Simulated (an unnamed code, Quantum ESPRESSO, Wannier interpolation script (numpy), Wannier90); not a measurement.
# Berry curvature and Hall response of FeGe, part 3 of 3

How large a transverse current does the Berry curvature of FeGe drive, and how does it follow the filling?

Quantum ESPRESSO and Wannier90; PBE, plane waves, spinors with spin–orbit coupling; Wannier interpolation.

So far. Step 2 (Self-consistent run): The run ends ferromagnetic, in the typed pattern.

The database entry behind the starting cell differs from later determinations by our own check (about 0.2 % short), so it need not match the best structure at ambient conditions.

**9. Interpolation on dense meshes**

Level of this step: Wannier interpolation of PBE plane-wave DFT on spinors with spin-orbit coupling, PseudoDojo norm-conserving fully relativistic potentials; rigid bands, intrinsic parts; majority spin along the axis (Wannier interpolation script (numpy)).

The Berry curvature peaks sharply where spin–orbit coupling splits states near the Fermi energy, so the sum is repeated on finer meshes, and a temperature smooths the occupation step.

A script takes Wannier90's subspace and gauge as they are, with no iterations of its own, and reads the exact spin matrices. Pairs of states closer than 0.02 eV are damped in the spin and orbital sums (the key broadening serves the optics alone). Meshes are rounded to multiples of the Wannier mesh, and the results are averaged over the point group, which imposes its zeros and equalities. Vectors are given as (σ_yz, σ_zx, σ_xy). The axis is that of the majority spin, which the programs print as a positive magnetization (up less down electrons); the magnetic moment of electrons points against their spin, so papers that count along it give the other sign.

The input, berry.in:

```
seed = w
model = wannier90
reduce_mesh = true
fermi_energy = 17.71598
temperature = 300
threads = 8
electrons = 48
moments = 0.014 -0.012 1.288  -0.014 0.012 1.288  -0.014 -0.012 1.288  0.014 0.012 1.288  -0.000 0.000 -0.065  0.000 -0.000 -0.065  0.000 0.000 -0.065  -0.000 -0.000 -0.065
meshes = 15 15 15  30 30 30  45 45 45
outer_window = 4.14 55.88
frozen_window = 4.14 19.72
broadening = 0.2
plane = -0.0 -0.5 -0.5  0 1 0  0 0 1
plane_points = 61
node_window = 0.2
node_mesh = 10
```

On the command line:

```bash
$ python berry.py berry.in
```

Log:

```text
Wannier interpolation of Berry-phase quantities

 bands 210, functions 104, k-points 27 (3 3 3), neighbours 6
 states in the outer window: 198 to 208; frozen: 57 to 59
 subspace: Omega_I = 71.6404 A^2 [...]; least singular value of the projections 3.26e-01; [...]; share on the trial orbitals 0.9655
 total spread 127.8704 A^2
   n      centre (A)                     spread (A^2)
   1    0.6279    0.6279    0.6279     1.8639
   2    0.6277    0.6277    0.6277     1.8559
   3    0.6008    0.6341    0.7168     1.8655
   4    0.5979    0.6347    0.7237     1.8855
   5    0.7169    0.6008    0.6341     1.8654
   6    0.7237    0.5978    0.6346     1.8855
[...]
sums are averaged over 4 operations of the point group (2 with time reversal)
 Fermi level of the model for 48 electrons at 300 K: 17.7198 eV (+4 meV from the typed one)
 model ready after 42 s

 anomalous Hall conductivity at the Fermi level (S/cm)
   mesh            T = 0: yz          zx          xy    |  T: yz          zx          xy       seconds   points summed
   15   15   15          0.0         0.0      -133.0  |         0.0         0.0       -43.3      21.7      3375
   30   30   30          0.0         0.0       -50.1  |         0.0         0.0       -28.3      54.4      9720
   45   45   45          0.0         0.0       -90.9  |         0.0         0.0       111.2     145.2     25920
 mesh 15 15 15: spin Hall z:xy x:yz y:zx      20.8     155.8     179.1; orbital    1613.3    1589.0    1609.2; Nernst   0.000   0.000   0.704
 mesh 30 30 30: spin Hall z:xy x:yz y:zx      20.7     127.9     169.5; orbital    1602.3    1586.4    1620.2; Nernst   0.000   0.000   1.098
 mesh 45 45 45: spin Hall z:xy x:yz y:zx      20.0     134.4     169.0; orbital    1609.9    1592.9    1621.2; Nernst   0.000   0.000  -4.543
 largest part removed by the averaging on the shifted mesh 15 15 15 (noise of model and mesh): ahc 7, shc 14, ohc 3

 at the Fermi level, T = 300 K: states below 48.000, density of states 7.589 /eV a cell
 anomalous Nernst conductivity yz zx xy (A/(m K)):     0.000     0.000    -4.543
 plasma energies xx yy zz (eV):    2.290    2.306    2.304
 spin moment of the model (muB):    0.000    0.000    4.657
 orbital moment about the atoms (muB):   0.0000   0.0000   0.2206
 spin Hall conductivity ((hbar/e) S/cm); rows current, columns field
   x         0.0        0.0        0.0
             0.0        0.0      134.4
             0.0        2.7        0.0
   y         0.0        0.0       13.3
             0.0        0.0        0.0
           169.0        0.0        0.0
   z         0.0       20.0        0.0
           -15.0        0.0        0.0
             0.0        0.0        0.0
 orbital (atom-centred) Hall conductivity ((hbar/e) S/cm); rows current, columns field
   x         0.0        0.0        0.0
             0.0        0.0     1592.9
             0.0    -1708.3        0.0
   y         0.0        0.0    -1715.2
             0.0        0.0        0.0
          1621.2        0.0        0.0
   z         0.0     1609.9        0.0
         -1707.7        0.0        0.0
             0.0        0.0        0.0
 Berry curvature dipole D_ab:   0.0346   0.0000   0.0000   0.0000   0.0063   0.0000   0.0000   0.0000   0.5848

[...]
curvature map on 61 x 61 points: largest |Omega| x y z (A^2)        0.0      476.9      532.8

 touching points of neighbouring bands within 0.2 eV: 40 found (53 s; the search isn't exhaustive)
    k (fractional)              lower band  E-EF (eV)  Chern number
   0.4991   0.5000  -0.0855       51       0.089 line or unresolved
   0.2284  -0.5000  -0.4948       51       0.040 line or unresolved
  -0.1641   0.5000  -0.4888       51       0.068 line or unresolved
  -0.1778  -0.0150   0.2025       48       0.151 line or unresolved
  -0.5000   0.2372   0.0119       47      -0.128 line or unresolved
   0.4866  -0.5000  -0.4487       51      -0.105 line or unresolved
   0.5000   0.2264  -0.4848       51       0.042 line or unresolved
   0.5000  -0.1639  -0.4888       51       0.068 line or unresolved
   0.0110   0.5000   0.2349       47      -0.140 line or unresolved
   0.0240  -0.5000  -0.2096       47      -0.074 line or unresolved
   0.0000  -0.4500   0.4591       50       0.105 line or unresolved
   0.5000  -0.2020   0.0248       47      -0.079 line or unresolved
  -0.1008   0.2319   0.1174       48       0.146 line or unresolved
   0.0151  -0.5000   0.3436       49       0.143 line or unresolved
  -0.5000  -0.0771   0.3453       49       0.139 line or unresolved
   0.5000   0.1112   0.3377       49       0.136 line or unresolved
  -0.5000   0.5000  -0.4806       49      -0.162 line or unresolved
  -0.5000  -0.3655   0.0164       49       0.129 line or unresolved
  -0.3860   0.5000   0.0434       49       0.126 line or unresolved
   0.3411   0.2907   0.3110       48      -0.081 line or unresolved
   0.3436  -0.5000   0.1151       49       0.137 line or unresolved
   0.0462   0.5000  -0.3922       49       0.114 line or unresolved
  -0.5000   0.3436   0.0151       49       0.140 line or unresolved
   0.0000   0.4127   0.3074       50       0.194 line or unresolved
  -0.5000   0.0261  -0.1847       47      -0.081 line or unresolved
   0.3436  -0.5000  -0.0849       49       0.146 line or unresolved
  -0.5000   0.2525   0.4942       49      -0.198 line or unresolved
  -0.5000  -0.0677  -0.3905       49       0.126 line or unresolved
  -0.2847  -0.5000   0.1261       49       0.169 line or unresolved
   0.2217   0.2047   0.2212       48       0.055       -1
  -0.5000   0.5000   0.4187       48      -0.182 line or unresolved
   0.3411  -0.2907   0.3110       48      -0.081 line or unresolved
   0.2947   0.4012   0.3316       48      -0.121 line or unresolved
  -0.3808  -0.3805  -0.2946       51       0.089 line or unresolved
   0.0997  -0.2317   0.1170       48       0.147 line or unresolved
   0.0000   0.0000  -0.4748       47       0.070 line or unresolved
  -0.2856   0.3406  -0.2973       48      -0.063 line or unresolved
  -0.1846  -0.5000  -0.0738       47      -0.086 line or unresolved
   0.2154   0.5000   0.0432       47      -0.135 line or unresolved
  -0.5000   0.1434  -0.2847       49       0.170 line or unresolved

 done after 374 s
```

It took 6.2 min on 8 threads of Arm Neoverse V1, shared host; peak memory 1.3 GiB.

The model follows the run's bands within 1.5 eV of the Fermi energy to 16 meV r.m.s. and 150 meV at worst, inside the 50 and 400 meV that were set as limits.

On the meshes from coarse to fine the Hall conductivity along the spin axis at 300 K reads -43, -28 and 111 S/cm. The last step changes it by about 125 %, so the sum is not converged.

On the meshes from coarse to fine the spin Hall component z:xy at 300 K reads 21, 21 and 20 (hbar/e) S/cm. The value is small, and the last step changes it by about 0.7.

T = 300 K, mesh [45, 45, 45]. Table of anomalous Hall conductivity, xy by shift of the Fermi energy, zero at the neutral filling:

```csv
shift of the Fermi energy (eV),"anomalous Hall conductivity, xy (S/cm)"
-1.50,168
-1.40,59.6
-1.35,-176
-1.25,-71.1
-1.20,99.1
-1.10,117
-1.00,-170
-0.95,-186
-0.85,-192
-0.75,-244
-0.70,-543
-0.60,-693
-0.55,-525
-0.45,-396
-0.35,-469
-0.30,-408
-0.20,-272
-0.10,-16.9
-0.05,23.8
0.00,111
0.05,779
0.10,1899
0.20,124
0.30,-24.3
0.35,-55.4
0.45,-100
0.55,-110
0.60,-115
0.70,-209
0.75,-197
0.85,-80.6
0.95,-81.6
1.00,-85.5
1.10,-91.3
1.20,-61.1
1.25,-44.3
1.35,3.7
1.40,-18.1
1.50,-80.8
```

T = 300 K, mesh [45, 45, 45]. Spin Hall conductivity, z:xy against shift of the Fermi energy, zero at the neutral filling:

shift of the Fermi energy (eV), spin Hall conductivity, z:xy ((hbar/e) S/cm) and a bar from the least value:
```
    -1.50       -134 #############
    -1.35       -164 ###########
    -1.20        -77 #################
    -1.05        -41 ###################
    -0.95        -99 ###############
    -0.80       -149 ############
    -0.65       -316 
    -0.50       -155 ###########
    -0.35       -150 ############
    -0.20        -46 ###################
    -0.05         27 ########################
     0.00         20 #######################
     0.05         19 #######################
     0.20         27 ########################
     0.35         66 ###########################
     0.50         53 ##########################
     0.65         94 #############################
     0.80         76 ###########################
     0.95         81 ############################
     1.05        100 #############################
     1.20        110 ##############################
     1.35        102 #############################
     1.50        115 ##############################
```

Sign(Ω) log10(1 + |Ω|/Å²), Ω along z of the filled states over k along [0.0, 1.0, 0.0] and k along [0.0, 0.0, 1.0].

Ten even steps from '_' (-0.98) to '@' (0.81), each cell a mean:
```
**----++****##********==++++++++++++==********##****++----**
..::__::--++******++++==--==++++==--==++++******++--::__::..
....__..::--==++++++++----========----++++++++==--::..__....
::........::--====++++==----====----==++++====--::........::
::::::::::::--==++**++======++++======++**++==--::::::::::::
::::::::------++####********####********####++------::::::::
----------**%%@@@@%%####################%%@@@@%%**----------
======**##@@@@@@@@@@@@__------------__@@@@@@@@@@@@##**======
++++**######%%%%##--__++**++++++++**++__--##%%%%######**++++
==++++++******####--++##************##++--####******++++++==
++++++++************%%##************##%%************++++++++
************++++++##********************##++++++************
************++====**##****************##**====++************
******++++++++====**@@%%############%%@@**====++++++++******
##**++--::::::::--++**%%==%%%%%%%%==%%**++--::::::::--++**##
%%%%%%%%**==::::::--====--========--====--::::::==**%%%%%%%%
%%%%%%%%%%%%##**++++********++++********++++**##%%%%%%%%%%%%
%%%%%%@@@@%%%%%%############################%%%%%%@@@@%%%%%%
%%%%@@@@@@@@%%%%%%####%%%%########%%%%####%%%%%%@@@@@@@@%%%%
%%@@@@@@@@@@%%%%######%%%%########%%%%######%%%%@@@@@@@@@@%%
%%@@@@@@%%%%####################################%%%%@@@@@@%%
**++##################++************++##################++**
```
Columns: k along [0.0, 1.0, 0.0] from -0.5 to 0.5; rows upwards: k along [0.0, 0.0, 1.0] from -0.5 to 0.5.

Touching points found near the Fermi energy:

```csv
k1,k2,k3,lower band of the model,E - EF (eV),Chern number (0: line or unresolved)
0.4991,0.5,-0.0855,51,0.089,0
0.2284,-0.5,-0.4948,51,0.04,0
-0.1641,0.5,-0.4888,51,0.068,0
-0.1778,-0.015,0.2025,48,0.151,0
-0.5,0.2372,0.0119,47,-0.128,0
0.4866,-0.5,-0.4487,51,-0.105,0
0.5,0.2264,-0.4848,51,0.042,0
0.5,-0.1639,-0.4888,51,0.068,0
0.011,0.5,0.2349,47,-0.14,0
0.024,-0.5,-0.2096,47,-0.074,0
0,-0.45,0.4591,50,0.105,0
0.5,-0.202,0.0248,47,-0.079,0
-0.1008,0.2319,0.1174,48,0.146,0
0.0151,-0.5,0.3436,49,0.143,0
-0.5,-0.0771,0.3453,49,0.139,0
0.5,0.1112,0.3377,49,0.136,0
-0.5,0.5,-0.4806,49,-0.162,0
-0.5,-0.3655,0.0164,49,0.129,0
-0.386,0.5,0.0434,49,0.126,0
0.3411,0.2907,0.311,48,-0.081,0
0.3436,-0.5,0.1151,49,0.137,0
0.0462,0.5,-0.3922,49,0.114,0
-0.5,0.3436,0.0151,49,0.14,0
0,0.4127,0.3074,50,0.194,0
-0.5,0.0261,-0.1847,47,-0.081,0
0.3436,-0.5,-0.0849,49,0.146,0
-0.5,0.2525,0.4942,49,-0.198,0
-0.5,-0.0677,-0.3905,49,0.126,0
-0.2847,-0.5,0.1261,49,0.169,0
0.2217,0.2047,0.2212,48,0.055,-1
-0.5,0.5,0.4187,48,-0.182,0
0.3411,-0.2907,0.311,48,-0.081,0
0.2947,0.4012,0.3316,48,-0.121,0
-0.3808,-0.3805,-0.2946,51,0.089,0
0.0997,-0.2317,0.117,48,0.147,0
0,0,-0.4748,47,0.07,0
-0.2856,0.3406,-0.2973,48,-0.063,0
-0.1846,-0.5,-0.0738,47,-0.086,0
0.2154,0.5,0.0432,47,-0.135,0
-0.5,0.1434,-0.2847,49,0.17,0
```

**10. Spin Hall conductivity by postw90**

postw90 gives one component by its own formula, as a check of size and sign.

The input, w.win:

```
(the same file with)
berry = true
berry_task = shc
shc_method = qiao
berry_kmesh = 12 12 12
shc_alpha = 1
shc_beta = 2
shc_gamma = 3
kubo_adpt_smr = false
kubo_smr_fixed_en_width = 0.02
fermi_energy_min = 16.7160
fermi_energy_max = 18.7160
fermi_energy_step = 0.1
```

On the command line:

```bash
$ OMP_NUM_THREADS=1 mpirun -n 8 postw90.x w > shc.out
```

Log:

```text
[excerpt: banners, tables of k-points and intermediate centres left out]
                                    SYSTEM
                                    ------
                              Lattice Vectors (Ang)
                    a_1     4.689000   0.000000   0.000000
                    a_2     0.000000   4.689000   0.000000
                    a_3     0.000000   0.000000   4.689000
                   Unit Cell Volume:     103.09573  (Ang^3)
                        Reciprocal-Space Vectors (Ang^-1)
                    b_1     1.339984   0.000000   0.000000
                    b_2     0.000000   1.339984   0.000000
                    b_3     0.000000   0.000000   1.339984
 *----------------------------------------------------------------------------*
 |   Site       Fractional Coordinate          Cartesian Coordinate (Ang)     |
 +----------------------------------------------------------------------------+
 | fe   1   0.13500   0.13500   0.13500   |    0.63301   0.63301   0.63301    |
 | fe   2   0.36500   0.86500   0.63500   |    1.71148   4.05598   2.97751    |
 | fe   3   0.63500   0.36500   0.86500   |    2.97751   1.71148   4.05598    |
 | fe   4   0.86500   0.63500   0.36500   |    4.05598   2.97751   1.71148    |
 | ge   1   0.84200   0.84200   0.84200   |    3.94814   3.94814   3.94814    |
 | ge   2   0.65800   0.15800   0.34200   |    3.08536   0.74086   1.60364    |
 | ge   3   0.34200   0.65800   0.15800   |    1.60364   3.08536   0.74086    |
 | ge   4   0.15800   0.34200   0.65800   |    0.74086   1.60364   3.08536    |
 *----------------------------------------------------------------------------*
 *-------------------------------- POSTW90 -----------------------------------*
 |  Number of Wannier Functions               :               104             |
[... cut ...]
 +----------------------------------------------------------------------------+
 | Completeness relation is fully satisfied [Eq. (B1), PRB 56, 12847 (1997)]  |
 +----------------------------------------------------------------------------+
 |                  b_k Vectors (Ang^-1) and Weights (Ang^2)                  |
 |                  ----------------------------------------                  |
 |            No.         b_k(x)      b_k(y)      b_k(z)        w_b           |
 |            ---        --------------------------------     --------        |
 +----------------------------------------------------------------------------+
 |                           b_k Directions (Ang^-1)                          |
 |                           -----------------------                          |
 |            No.           x           y           z                         |
 |            ---        --------------------------------                     |
 +----------------------------------------------------------------------------+
 Reading restart information from file w.chk :
 written on   at 01:54:54 ... done
 Reading overlaps from w.mmn in get_AA_R
 Reading spin matrices from w.spn in get_SS_R : Created
 Reading spin matrices from w.spn in get_SHC_R : Created
 Reading overlaps from w.mmn in get_SHC_R
 Properties calculated in module  b e r r y
   * Spin Hall Conductivity
     Qiao's SHC (Phys.Rev.B 98.214402)
     Fermi energy scan
 Calculation started
   k-points       wall      diff
 Interpolation grid: 12 12 12
 Using fixed smearing
       fixed smearing width    0.020 eV
 Output data files related to Spin Hall conductivity:
   * w-shc-fermiscan.dat
 All done: postw90 exiting
[key lines of the parts left out:]
|  Fermi energy     :      21 steps from   16.716 to   18.716 eV             |
```

Hardware: 8 MPI ranks.

T = 0 K, mesh [12, 12, 12]. Table of spin Hall conductivity, z:xy by shift of the Fermi energy, zero at the Fermi energy typed for the model:

```csv
shift of the Fermi energy (eV),"spin Hall conductivity, z:xy ((hbar/e) S/cm)"
-1.000,3.8
-0.900,-75.9
-0.800,-154
-0.700,-342
-0.600,-466
-0.500,-211
-0.400,-123
-0.300,-120
-0.200,-62.2
-0.100,10.8
0.000,22.7
0.100,-2.4
0.200,23.8
0.300,28.8
0.400,23.4
0.500,12.8
0.600,22.2
0.700,6.2
0.800,-19.4
0.900,-7.7
1.000,12
```

The scan is centred on the Fermi energy typed for the model. At zero temperature and on this coarse mesh it is a rough check: at zero shift it gives 22.7, and the dense sum at 300 K gave 20 for this component.

**11. Outcome**

```yaml
state: ferromagnetic
anomalous_hall_conductivity_at_300_k_yz_zx_xy: 0, 0, 111 S/cm
anomalous_nernst_conductivity_at_300_k: 0, 0, -4.5 A/(m K), in doubt
spin_hall_conductivity_z_xy_spin_current_field_at_300_k: 20 (hbar/e) S/cm
wannier_functions: 104, miss along the path 16 meV r.m.s. near the Fermi energy
```

**Reading.** At 300 K the intrinsic Hall conductivity along the spin axis is 111 S/cm (in doubt, see below). The spin Hall conductivity z:xy is 20 (hbar/e) S/cm, a small value. Within ±1.0 eV this spin Hall component is largest in size, about -316, with the Fermi energy shifted by -0.65 eV, and it changes sign in that range; away from zero shift the mesh wasn't checked. In doubt: the Hall value (not converged in the mesh) and the Nernst value (not converged in the mesh). A shift of the Fermi energy by ±0.1 eV moves the largest component between -16.9 and 1899 S/cm, so doping, disorder or another functional can change it much. The curve is so steep there that the model's miss of 16 meV alone stands for about 121 S/cm. The curvature is concentrated in small spots (up to 533 Å² on the map), which is why the sums need dense meshes. The search found 1 touching points with a Chern number within 0.2 eV of the Fermi energy; their charges sum to -1, so the list is not whole. In the results only the spin Hall component with the spin along the moments is given; where spin–orbit splittings are small, it also hangs on the damping of close pairs (0.02 eV here). Only the intrinsic part is computed; wherever there are carriers, scattering adds side-jump and skew parts of either sign. The typed magnetic state was kept; it was not shown to be the lowest, and a real sample may order otherwise.

[Logs and program files are shortened in this print: banners, set-up blocks, solver, clock and traceback lines can be left out without a mark of their own.]

[Logs are printed without paths, hosts, clocks, repeated set-up lines and the standing remarks that a program may print on its own settings, such as how far it seeks lower states.]

[Hosts, paths, dates, database ids (printed as entryN), source tags and the programs' standing remarks are cut or masked in the printed files.]

[Where a cell is said to come from a database of computed structures, the database is the Materials Project.]

[Lattice constants of own cells that a recipe calls measured were typed without a cited source.]

[This study's Quantum ESPRESSO runs used version 7.5.]
